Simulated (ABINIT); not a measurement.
**A GW run on TlBr (Pm-3m) in ABINIT, with inputs changed**

What do changed inputs do to GW on TlBr (Pm-3m)?

Method: PBE and many-body steps on it, plane waves, in ABINIT 10.8.3.

## Step 1: The starting structure

Symmetry: Pm-3m, No. 221, cubic system. Conventional cell: a = 3.980 Å, b = 3.980 Å, c = 3.980 Å, α = 90.00°, β = 90.00°, γ = 90.00°. Tl has 8 Br at 3.45 Å nearest. Nearest to Br lie 8 Tl at 3.45 Å. Farther neighbours and most contacts between anions are not listed.

The cell and positions come from the Crystallography Open Database and are kept as given unless a step says otherwise. Spin-orbit coupling is left out unless a step names it.

## Step 2: Screening, 4×4×4 mesh, 281 bands, screening to 228.6 eV

This step: ABINIT 10.8.3; RPA screening on PBE, plane waves, norm-conserving pseudopotentials.

The RPA dielectric matrix is built and inverted for each q.

The input, run.abi:

```
acell 3*1.0 Angstrom
rprim 
  3.980000000000 0.000000000000 0.000000000000
  0.000000000000 3.980000000000 0.000000000000
  0.000000000000 0.000000000000 3.980000000000
ntypat 2
znucl 81 35
natom 2
typat 1 2
xred 
  0.000000000000 0.000000000000 0.000000000000
  0.500000000000 0.500000000000 0.500000000000
pp_dirpath "pseudos"
pseudos "Tl.upf, Br.upf"
ecut 34
ngkpt 4 4 4
nshiftk 1
shiftk 0 0 0
kptopt 1
chksymbreak 0
istwfk *1
occopt 1
irdwfk 1
optdriver 3
nband 281
ecuteps 8.4
inclvkb 2
awtr 1
symchi 1
indata_prefix "in"
outdata_prefix "out"
tmpdata_prefix "tmp"
```

On the command line:

```console
$ OMP_NUM_THREADS=1 mpirun -n 4 abinit run.abi > log
```

What it wrote:

```text
.Version 10.8.3 of ABINIT. v10.8.2 released Aug 2026.

 Symmetries : space group Pm -3 m (#221); Bravais cP (primitive cubic)
[... echo of the input left out ...]
== DATASET  1 ==================================================================
-   mpi_nproc: 4, omp_nthreads: 1 (-1 if OMP is not activated)

--- !DatasetInfo
iteration_state: {dtset: 1, }
dimensions: {natom: 2, nkpt: 10, mband: 281, nsppol: 1, nspinor: 1, nspden: 1, mpw: 4068, }
cutoff_energies: {ecut:  34.0, pawecutdg:  -1.0, }
electrons: {nelect:   3.80000000E+01, charge:   0.00000000E+00, occopt:   1.00000000E+00, tsmear:   1.00000000E-02, }

 SCREENING: Calculation of the susceptibility and dielectric matrices

 Based on a program developped by R.W. Godby, V. Olevano, G. Onida, and L. Reining.
 Incorporated in ABINIT by V. Olevano, G.-M. Rignanese, and M. Torrent.
.Using double precision arithmetic ; gwpc =  8

[... cell and pseudopotentials left out ...]
--------------------------------------------------------------------------------

 ==== K-mesh for the wavefunctions ====
 Number of points in the irreducible wedge :    10
[... list of points left out ...]
 Together with 48 symmetry operations and time-reversal symmetry
 yields    64 points in the full Brillouin Zone.

 ==== Q-mesh for the screening function ====
 Number of points in the irreducible wedge :    10
[... list of points left out ...]
 Together with 48 symmetry operations and time-reversal symmetry
 yields    64 points in the full Brillouin Zone.

 setmesh: FFT mesh size selected  =    30x   30x   30
          total number of points  =        27000

 vcoul_init : cutoff-mode = AUXILIARY_FUNCTION
 q-points for optical limit:   1
     1)      0.000010    0.000020    0.000030

- screening: taking advantage of time-reversal symmetry
- Maximum band index for partially occupied states nbvw = 19
- Remaining bands to be divided among processors   nbcw = 262
- Number of bands treated by each node ~65

 Number of electrons calculated from density =   38.0000; Expected =   38.0000
 average of density, n =  0.089318
 r_s =    1.3878
 omega_plasma =   28.8287 [eV]

 calculating chi0 at frequencies [eV] :
  1    0.000000E+00    0.000000E+00
  2    0.000000E+00    2.882866E+01

--------------------------------------------------------------------------------
  q-point number  1        q = ( 0.000000, 0.000000, 0.000000) [r.l.u.]
--------------------------------------------------------------------------------
[... chi0 elements left out ...]
 For q-point:  0.000010 0.000020 0.000030
  dielectric constant =   6.5258
  dielectric constant without local fields =   7.5514

  Average fulfillment of the sum rule on Im[epsilon] for q-point    1 :     92.28  [%]
[... wings left out ...]
  q-point number  2        q = ( 0.250000, 0.000000, 0.000000) [r.l.u.]
--------------------------------------------------------------------------------
[... chi0 elements left out ...]
  Average fulfillment of the sum rule on Im[epsilon] for q-point    2 :    103.85  [%]

 [... 8 further q-points ...]
```

It took 6.2 min on 4 MPI ranks of Arm Neoverse V1, shared host; peak memory 2.1 GiB.

This step gave:

* ε∞ with local fields, on this mesh, along the program's q direction: 6.526
* the same without local fields: 7.551
* plasma frequency: 28.83 eV
* plane waves in the screening matrix: 485

Local fields lower ε∞ by 14 %. On a Γ-centred mesh this coarse the value itself is usually too large, while a short band sum pulls it down.

## Step 3: Base

The self-energy is evaluated for the states that the input lists, and the levels follow from it, in one-shot runs by the linearised quasiparticle equation.

This step: G0W0 on PBE, plane waves, norm-conserving pseudopotentials.

Edit run.abi of step 2 so:

```diff
@@ -23,8 +23,17 @@
 irdwfk 1
-optdriver 3
+optdriver 4
 nband 281
+gwcalctyp 0
+ecutsigx 34
+symsigma 1
+nkptgw 2
+kptgw 
+  0.5000000000 0.0000000000 0.0000000000
+  0.0000000000 0.0000000000 0.0000000000
+bdgw 
+  17 22
+  17 21
 ecuteps 8.4
-inclvkb 2
-awtr 1
-symchi 1
+irdscr 1
+ppmodel 1
 indata_prefix "in"
```

What it wrote:

```text
.Version 10.8.3 of ABINIT. v10.8.2 released Aug 2026.

 Symmetries : space group Pm -3 m (#221); Bravais cP (primitive cubic)
[... echo of the input left out ...]
== DATASET  1 ==================================================================
-   mpi_nproc: 4, omp_nthreads: 1 (-1 if OMP is not activated)

--- !DatasetInfo
iteration_state: {dtset: 1, }
dimensions: {natom: 2, nkpt: 10, mband: 281, nsppol: 1, nspinor: 1, nspden: 1, mpw: 4068, }
cutoff_energies: {ecut:  34.0, pawecutdg:  -1.0, }
electrons: {nelect:   3.80000000E+01, charge:   0.00000000E+00, occopt:   1.00000000E+00, tsmear:   1.00000000E-02, }

 SIGMA: Calculation of the GW corrections

 Based on a program developped by R.W. Godby, V. Olevano, G. Onida, and L. Reining.
 Incorporated in ABINIT by V. Olevano, G.-M. Rignanese, and M. Torrent.
.Using double precision arithmetic ; gwpc =  8

[... cell and pseudopotentials left out ...]
--------------------------------------------------------------------------------

 ==== K-mesh for the wavefunctions ====
 Number of points in the irreducible wedge :    10
[... list of points left out ...]
 Together with 48 symmetry operations and time-reversal symmetry
 yields    64 points in the full Brillouin Zone.

 ==== Q-mesh for screening function ====
 Number of points in the irreducible wedge :    10
[... list of points left out ...]
 Together with 48 symmetry operations and time-reversal symmetry
 yields    64 points in the full Brillouin Zone.

 vcoul_init : cutoff-mode = AUXILIARY_FUNCTION
 q-points for optical limit:   1
     1)      0.000010    0.000020    0.000030
 setmesh: FFT mesh size selected  =    40x   40x   40
          total number of points  =        64000

 Number of electrons calculated from density =   38.0000; Expected =   38.0000
 average of density, n =  0.089318
 r_s =    1.3878
 omega_plasma =   28.8287 [eV]

 === KS Band Gaps ===
  >>>> For spin  1
   Minimum direct gap =   1.8625 [eV], located at k-point      :   0.5000  0.0000  0.0000
   Fundamental gap    =   1.8625 [eV], Top of valence bands at :   0.5000  0.0000  0.0000
                                       Bottom of conduction at :   0.5000  0.0000  0.0000
 SIGMA fundamental parameters:
 PLASMON POLE MODEL  1
 number of plane-waves for SigmaX                 3959
 number of plane-waves for SigmaC and W            485
 number of plane-waves for wavefunctions          3959
 number of bands                                   281
 number of independent spin polarizations            1
 number of spinorial components                      1
 number of k-points in IBZ                          10
 number of q-points in IBZ                          10
 number of symmetry operations                      48
 number of k-points in BZ                           64
 number of q-points in BZ                           64
 number of frequencies for dSigma/dE                 9
 frequency step for dSigma/dE [eV]                0.25
 number of omega for Sigma on real axis              0
 max omega for Sigma on real axis  [eV]           0.00
 zcut for avoiding poles [eV]                     0.10

 EPSILON^-1 parameters (SCR file):
 dimension of the eps^-1 matrix on file            485
 dimension of the eps^-1 matrix used               485
 number of plane-waves for wavefunctions          3959
 number of bands                                   281
 number of q-points in IBZ                          10
 number of frequencies                               2
 number of real frequencies                          1
 number of imag frequencies                          1

 matrix elements of self-energy operator (all in [eV])

 Perturbative Calculation

--- !SelfEnergy_ee
iteration_state: {dtset: 1, }
kpoint     : [   0.500,    0.000,    0.000, ]
spin       : 1
KS_gap     :    1.862
QP_gap     :    3.522
Delta_QP_KS:    1.659
data: !SigmaeeData |
     Band     E0 <VxcDFT>   SigX SigC(E0)      Z dSigC/dE  Sig(E)    E-E0       E
       17   3.024 -14.779 -19.802   2.551   0.794  -0.259 -16.742  -1.964   1.060
       18   3.024 -14.779 -19.802   2.551   0.794  -0.259 -16.742  -1.964   1.060
       19   3.826 -14.940 -18.381   1.410   0.807  -0.240 -16.578  -1.638   2.188
       20   5.688  -9.447  -6.169  -3.254   0.832  -0.202  -9.427   0.021   5.709
       21   9.598 -10.016  -5.523  -3.975   0.824  -0.213  -9.589   0.427  10.024
       22   9.598 -10.016  -5.523  -3.975   0.824  -0.213  -9.589   0.427  10.024

--- !SelfEnergy_ee
iteration_state: {dtset: 1, }
kpoint     : [   0.000,    0.000,    0.000, ]
spin       : 1
KS_gap     :    8.321
QP_gap     :   10.404
Delta_QP_KS:    2.084
data: !SigmaeeData |
     Band     E0 <VxcDFT>   SigX SigC(E0)      Z dSigC/dE  Sig(E)    E-E0       E
       17   2.525 -13.885 -18.874   2.579   0.794  -0.260 -15.797  -1.912   0.613
       18   2.525 -13.885 -18.874   2.579   0.794  -0.260 -15.797  -1.912   0.613
       19   2.525 -13.885 -18.874   2.579   0.794  -0.260 -15.797  -1.912   0.613
       20  10.846  -8.544  -4.214  -4.123   0.827  -0.209  -8.372   0.172  11.017
       21  10.846  -8.544  -4.214  -4.123   0.827  -0.209  -8.372   0.172  11.017

== END DATASET(S) ==============================================================
================================================================================

 -outvars: echo values of variables after computation  --------
           etotal      0.0000000000E+00
            nband         281
             nkpt          10
          spgroup         221
 [... the other variables as echoed above ...]

 Calculation completed.
```

It took 2.1 min on 4 MPI ranks; peak memory 2.3 GiB.

This step gave:

```yaml
g0w0_gap_on_the_points_computed: 3.521 eV
starting_gap_on_the_mesh: 1.862 eV
k_of_the_valence_top: 0.5, 0, 0
k_of_the_conduction_bottom: 0.5, 0, 0
z_at_the_valence_top: 0.807
z_at_the_conduction_bottom: 0.832
least_direct_g0w0_gap_on_the_computed_points: 3.521 eV
```

The gap on the mesh goes from 1.86 eV to 3.52 eV, a correction of +1.66 eV.

## Step 4: Coulomb singularity

Edit run.abi of step 3 so:

```diff
@@ -38,2 +38,3 @@
 ppmodel 1
+gw_icutcoul 0
 indata_prefix "in"
```

What it wrote:

```text
.Version 10.8.3 of ABINIT. v10.8.2 released Aug 2026.

 Symmetries : space group Pm -3 m (#221); Bravais cP (primitive cubic)
[... echo of the input left out ...]
== DATASET  1 ==================================================================
-   mpi_nproc: 4, omp_nthreads: 1 (-1 if OMP is not activated)

--- !DatasetInfo
iteration_state: {dtset: 1, }
dimensions: {natom: 2, nkpt: 10, mband: 281, nsppol: 1, nspinor: 1, nspden: 1, mpw: 4068, }
cutoff_energies: {ecut:  34.0, pawecutdg:  -1.0, }
electrons: {nelect:   3.80000000E+01, charge:   0.00000000E+00, occopt:   1.00000000E+00, tsmear:   1.00000000E-02, }

 SIGMA: Calculation of the GW corrections

 Based on a program developped by R.W. Godby, V. Olevano, G. Onida, and L. Reining.
 Incorporated in ABINIT by V. Olevano, G.-M. Rignanese, and M. Torrent.
.Using double precision arithmetic ; gwpc =  8

[... cell and pseudopotentials left out ...]
--------------------------------------------------------------------------------

 ==== K-mesh for the wavefunctions ====
 Number of points in the irreducible wedge :    10
[... list of points left out ...]
 Together with 48 symmetry operations and time-reversal symmetry
 yields    64 points in the full Brillouin Zone.

 ==== Q-mesh for screening function ====
 Number of points in the irreducible wedge :    10
[... list of points left out ...]
 Together with 48 symmetry operations and time-reversal symmetry
 yields    64 points in the full Brillouin Zone.

 === Spherical cutoff ===

  Cutoff radius .........    18.6629 [Bohr]
  Volume of the sphere ..   27228.63 [Bohr^3]
 q-points for optical limit:   1
     1)      0.000010    0.000020    0.000030
 setmesh: FFT mesh size selected  =    40x   40x   40
          total number of points  =        64000

[...]
number of omega for Sigma on real axis              0
 max omega for Sigma on real axis  [eV]           0.00
 zcut for avoiding poles [eV]                     0.10

 EPSILON^-1 parameters (SCR file):
 dimension of the eps^-1 matrix on file            485
 dimension of the eps^-1 matrix used               485
 number of plane-waves for wavefunctions          3959
 number of bands                                   281
 number of q-points in IBZ                          10
 number of frequencies                               2
 number of real frequencies                          1
 number of imag frequencies                          1

 matrix elements of self-energy operator (all in [eV])

 Perturbative Calculation

--- !SelfEnergy_ee
iteration_state: {dtset: 1, }
kpoint     : [   0.500,    0.000,    0.000, ]
spin       : 1
KS_gap     :    1.862
QP_gap     :    3.371
Delta_QP_KS:    1.509
data: !SigmaeeData |
     Band     E0 <VxcDFT>   SigX SigC(E0)      Z dSigC/dE  Sig(E)    E-E0       E
       17   3.024 -14.779 -19.835   2.538   0.798  -0.253 -16.789  -2.010   1.014
       18   3.024 -14.779 -19.835   2.538   0.798  -0.253 -16.789  -2.010   1.014
       19   3.826 -14.940 -18.266   1.360   0.811  -0.233 -16.534  -1.594   2.232
[...]
--- !SelfEnergy_ee
iteration_state: {dtset: 1, }
kpoint     : [   0.000,    0.000,    0.000, ]
spin       : 1
KS_gap     :    8.321
QP_gap     :   10.325
Delta_QP_KS:    2.004
data: !SigmaeeData |
     Band     E0 <VxcDFT>   SigX SigC(E0)      Z dSigC/dE  Sig(E)    E-E0       E
[...]
20  10.846  -8.544  -4.225  -4.256   0.826  -0.210  -8.492   0.052  10.898
       21  10.846  -8.544  -4.225  -4.256   0.826  -0.210  -8.492   0.052  10.898

== END DATASET(S) ==============================================================
================================================================================

 -outvars: echo values of variables after computation  --------
           etotal      0.0000000000E+00
            nband         281
             nkpt          10
          spgroup         221
 [... the other variables as echoed above ...]

 Calculation completed.
```

The job ended after 2.1 min (4 MPI ranks; peak memory 2.3 GiB).

Numbers from this step:

```yaml
g0w0_gap_on_the_points_computed: 3.371 eV
starting_gap_on_the_mesh: 1.862 eV
k_of_the_valence_top: 0.5, 0, 0
k_of_the_conduction_bottom: 0.5, 0, 0
z_at_the_valence_top: 0.811
z_at_the_conduction_bottom: 0.832
least_direct_g0w0_gap_on_the_computed_points: 3.371 eV
```

Against G0W0 in ABINIT (4×4×4 mesh, 281 bands, screening to 228.6 eV, Godby-Needs plasmon pole), the gap moves by −0.150 eV.

## Step 5: The runs together

Times are wall times on 4 MPI ranks of Arm Neoverse V1, shared host, good to a factor of about two. A run's time includes the screening step that it read.

```csv
run,mesh,bands,screening cutoff (eV),DFT gap (eV),gap on the mesh (eV),direct (eV),ε∞ used,time
base,4×4×4,281,228.6,1.862,3.521,3.521,6.53,8.2 min
Coulomb singularity,4×4×4,281,228.6,1.862,3.371,3.371,6.53,8.3 min
```

## Step 6: Summary of results

| Quantity | Value |
| --- | --- |
| base | 3.521 eV |
| Coulomb singularity | 3.371 eV |
| known limits | not at the basis limit; no spin-orbit coupling; coarse k mesh |

**Reading.** Coulomb singularity: −0.150 eV against base (keys changed: gw_icutcoul). Bands and cutoff are finite, so the gap is not at the basis limit. The miss can reach some tenths of an eV and take either sign; the mesh is an error of its own. In the G0W0 runs levels were corrected at 2 k points alone, so a gap called «on the mesh» is the least over those, and an edge elsewhere would be missed. The 4×4×4 mesh is coarse for this cell, which bears on the long-range parts of exchange and screening. Where an edge is built on 6p states of lead, bismuth or thallium, scalar-relativistic gaps usually stand too wide, by a few tenths to over one eV. The many-body steps are scalar-relativistic: spin-orbit coupling is not in them.

[Paths, hosts, dates, memory and timing lines, banners, echoed tables and standing remarks are left out of the program output.]

[Logs are printed without paths, hosts, clocks, repeated set-up lines and the standing remarks that a program may print on its own settings, such as how far it seeks lower states.]

[Runs of the session that timed out or met a known fault of the program may be left out.]

[Hosts, paths, dates, database ids (printed as entryN), source tags and the programs' standing remarks are cut or masked in the printed files.]

[G0W0 gaps are taken among the corrected bands and points alone; a level outside them can change the order at an edge.]

[Where the unnamed code stands beside ABINIT at settings called matched, ABINIT's density can come from a denser mesh and the files from another edition; pairs whose starting gaps differed by over 0.03 eV were left out, so agreement reads better than it is.]
